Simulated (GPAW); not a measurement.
Records of electronic-structure calculations.

## Core-hole calculation of the Ni K edge in BaNi2P4 (Immm)

Symmetry: Immm, No. 71, orthorhombic system. Conventional cell: a = 5.836 Å, b = 6.394 Å, c = 6.610 Å, α = 90.00°, β = 90.00°, γ = 90.00°. Nearest to Ba lie 16 P at 3.32 to 3.67 Å and 8 Ni at 3.47 to 3.66 Å. Ni has 4 P at 2.19 to 2.24 Å and 2 Ni at 2.69 to 3.15 Å and 4 Ba at 3.47 to 3.66 Å nearest. P has 2 Ni at 2.19 Å and 4 P at 2.25 to 3.45 Å and 4 Ba at 3.32 to 3.63 Å nearest. Nearest to P lie 2 Ni at 2.24 Å and 4 P at 2.25 to 3.21 Å and 4 Ba at 3.33 to 3.67 Å. Farther neighbours are not listed.

```
method                                               : X-ray absorption from dipole matrix elements to empty bands, plane-wave PAW LDA (and 1 further level or step)
program                                              : GPAW 26.7.0
settings of one run                                  : absorber element Ni, edge K, core hole XCH, cutoff 430 eV, 4×4×4 k-mesh, smearing width 0.1 eV, collinear spin, charge keyword -1 e, hole distance 5.446 Å, k mesh spectrum 4×4×4, empty bands 86, core width tabulated 1.44 eV, starting moments 0 2 2 0 0 0 0 μB
cost                                                 : 4 runs, 6.7 min in all on 2 MPI ranks of Arm Neoverse V2, shared host (the runs of this entry)
notes                                                : The holes are only 5.4 Å apart, so the shape is probably not converged with cell size; no larger cell was run here. The mesh is coarse (0.36 Å⁻¹ between points), so small maxima may be mesh ripples. The structure is a computed Materials Project entry and may be a hypothetical form.
absorber and edge                                    : Ni K, atom 2 of the ground-state input (counted from 1)
surroundings                                         : 2 P at 2.19 Å and 2 P at 2.24 Å (distorted tetrahedral, site symmetry 2mm)
highest intensity below 24 eV                        : 11.1 eV above the zero, height 1.34
photon energy of the zero (spin-polarised hole, raw) : 8312.3 eV (LDA puts this hole about 18 eV below PBE, itself good to a few eV)
```

The Ni K edge of atom 2, with 2 P at 2.19 Å and 2 P at 2.24 Å (distorted tetrahedral, site symmetry 2mm), has its highest intensity of the first 24 eV at 11.1 eV above the zero, near 8323 eV in photon energy (LDA puts this hole about 18 eV below PBE, itself good to a few eV), 1.3 times the mean level of the first 20 eV (Gaussian full width 1.44 eV up to 4 eV, rising linearly to 3.5 eV at 25 eV). Changing the core hole to FCH alters the shape by 6 % r.m.s., so the result is insensitive to this choice.

[Logs are printed without paths, hosts, clocks, repeated set-up lines and the standing remarks that a program may print on its own settings, such as how far it seeks lower states.]

[Hosts, paths, dates, database ids (printed as entryN), source tags and the programs' standing remarks are cut or masked in the printed files.]

[Lists of maxima count a maximum above −3 eV only where it reaches 4 % of the highest in the window and stands out from its surroundings by 2 % of it (1.5 % where it reaches 55 %); shoulders and weaker maxima are passed over, and of the rest the first, up to two pre-edge ones and the few strongest are named.]
